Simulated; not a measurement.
## LiPd (Pm-3m): vibrational entropy S against temperature, fitted and tested on a withheld row

System: LiPd (Pm-3m), 1 Li and 1 Pd in the cell. Cell as run: a = 2.938, b = 2.938, c = 2.938 Å, angles 90.0, 90.0, 90.0°, 2 atoms. From the study “LiPd (Pm-3m): phonons and vibrational spectra”.

Method: DFT PBEsol, scalar-relativistic, plane waves, PAW; PAW set soft_1. Settings shared by all rows: cutoff 420 eV, 16×16×16 k-mesh, 4×4×4 q-mesh, Methfessel-Paxton occupations, smearing width 0.2 eV, PAW set soft 1. The program's warnings: eigensolver not converged. The phonon runs are without spin polarisation, although the cell has an odd electron count. A phonon run warned that its eigensolver left some bands unconverged in a pass. These are harmonic frequencies at zero temperature: anharmonic shifts, linewidths and thermal expansion are left out.

Harmonic thermodynamic functions per atom, from the density of states. Interpolated from a 4×4×4 q mesh.

The table, with one value held back:

```csv
temperature (K),vibrational entropy S (J/mol-atom/K)
0,0.00
50,3.48
100,9.90
200,20.31
300,28.40
400,34.77
500,39.94
600,?
700,47.98
800,51.22
900,54.10
1000,56.69
```

Q: Fit the rows given and predict the vibrational entropy S at temperature = 600 K.

**Law.** At high temperature the harmonic entropy is S = 3R [ln(T/θ₀) + 1] + b/T², with kθ₀ the geometric mean of ħω, so S − 3R ln T is a straight line in 1/T² (3R = 24.943 J/(mol K), T in K). Only rows from 300 K up are used. In symbols, S − 3R ln T = c0 + c1 (10⁴/T²), with vibrational entropy S in J/mol-atom/K.

**Fit.** Least squares on 7 rows: the means are 0.0388556 for 10⁴/T² and -115.108 for S − 3R ln T; the sums about the means are Sxx = 0.00819644 and Sxy = 0.141862. So c1 = Sxy/Sxx = 17.3078 and c0 = -115.108 − c1 × 0.0388556 = -115.78.

```csv
temperature (K),10⁴/T²,S − 3R ln T,computed,fit,computed − fit
300,0.11111,-113.8717,28.40,28.415,-0.015
400,0.0625,-114.6775,34.77,34.749,0.021
500,0.04,-115.0735,39.94,39.926,0.014
700,0.020408,-115.4262,47.98,47.979,0.001
800,0.015625,-115.5169,51.22,51.227,-0.007
900,0.012346,-115.5749,54.10,54.109,-0.009
1000,0.01,-115.6129,56.69,56.696,-0.006
```

The intercept is 3R (1 − ln θ₀), so θ₀ = exp(1 − c0/3R) = 282 K, or 196 cm⁻¹.

**Prediction.** At temperature = 600 K, 10⁴/T² = 0.027778, the fit gives S − 3R ln T = -115.2992, so the law predicts 44.262 J/mol-atom/K. The computed value is 44.27 J/mol-atom/K, 0.008 above the prediction (under 0.1 % of it). The row lies between fitted rows, so this is an interpolation.

Cost of the run (DFPT phonons, PBEsol, LiPd, 2 atoms, k-mesh 16×16×16, cutoff 420 eV, q-mesh 4×4×4): 4 min of wall time on 4 threads of Arm Neoverse V2, shared host.

[Logs are printed without paths, hosts, clocks, repeated set-up lines and the standing remarks that a program may print on its own settings, such as how far it seeks lower states.]

[Hosts, paths, dates, database ids (printed as entryN), source tags and the programs' standing remarks are cut or masked in the printed files.]
